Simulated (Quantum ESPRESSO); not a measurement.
Computed results, one entry a study. Some values are withheld and marked by numbers in brackets.

```cif
data_mgbr2
_symmetry_space_group_name_H-M 'P 1'
_symmetry_Int_Tables_number 1
_cell_length_a 3.8481
_cell_length_b 3.8481
_cell_length_c 18.1300
_cell_angle_alpha 90.000
_cell_angle_beta 90.000
_cell_angle_gamma 120.000
_cell_volume 232.50
loop_
_atom_site_label
_atom_site_type_symbol
_atom_site_fract_x
_atom_site_fract_y
_atom_site_fract_z
_atom_site_occupancy
Br1 Br 0.33333 0.66667 0.58196 1
Mg2 Mg 0.00000 0.00000 0.50000 1
Br3 Br 0.66667 0.33333 0.41804 1
_calc_subject 'Bands by layer and vacuum level of monolayer T-MgBr2, strain +1 %'
_calc_method 'DFT, PBEsol, plane waves, ultrasoft GBRV pseudopotentials, scalar-relativistic'
_calc_program 'Quantum ESPRESSO 7.5'
_calc_settings_of_one_run 'cutoff 544.2 eV, 12×12×1 k-mesh, fd occupations, smearing width 0.02 eV, gbrv-pbesol-1.5, 20 bands, spectral half width 0.08 eV, supercell matrix ([1, 0, 0], [0, 1, 0], [0, 0, 1]), primitive lattice ([3.8481, 0.0, 0.0], [-1.92405, 3.332551, 0.0], [0.0, 0.0, 18.13]) Å, weights of the smooth orbitals' plane-wave coefficients, renormalised'
_calc_notes 'The affinity uses the Kohn–Sham gap, which is too small, so the true affinity is lower and the true ionisation potential usually higher.'
_calc_ionisation_potential '7.41 eV'
_calc_electron_affinity_kohn_sham '[1]'
```

**Question.** What are the withheld values?

[1] electron affinity (Kohn–Sham) (MgBr2): 2.60 eV. The valence top of monolayer T-MgBr2, strain +1 % lies 7.41 eV below the vacuum and the lowest empty level 2.60 eV.

Wall times in the study that this comes from, which may hold more runs than are used here (MgBr2, 3 atoms, cutoff 544.2 eV), on shared hosts:

| program | run | level | k-mesh | hardware | wall time |
| --- | --- | --- | --- | --- | --- |
| Quantum ESPRESSO's pw.x | relaxation of atoms | PBEsol+D3(BJ) | 6×6×1 | 4 MPI ranks of Intel Xeon at 2.70GHz | 1.7 min |
| Quantum ESPRESSO's pw.x | SCF | PBEsol | 12×12×1 | 4 MPI ranks of Intel Xeon at 2.70GHz | 42 s |
| Quantum ESPRESSO's pp.x and average.x | post-processing | PBEsol | 12×12×1 | 1 thread of Intel Xeon at 2.70GHz | 4.3 s |
| Quantum ESPRESSO's pw.x | bands at fixed density | PBEsol | – | 4 MPI ranks of Intel Xeon at 2.70GHz | 69 s |

Each time is that of one step. Some steps read the files of earlier runs, which need not all be listed here.

[Logs are printed without paths, hosts, clocks, repeated set-up lines and the standing remarks that a program may print on its own settings, such as how far it seeks lower states.]

[Hosts, paths, dates, database ids (printed as entryN), source tags and the programs' standing remarks are cut or masked in the printed files.]

[Maps of the electrostatic potential energy from the unnamed code leave out the sawtooth potential of an applied field or a dipole correction, so their vacuum need not be flat; work functions include it.]
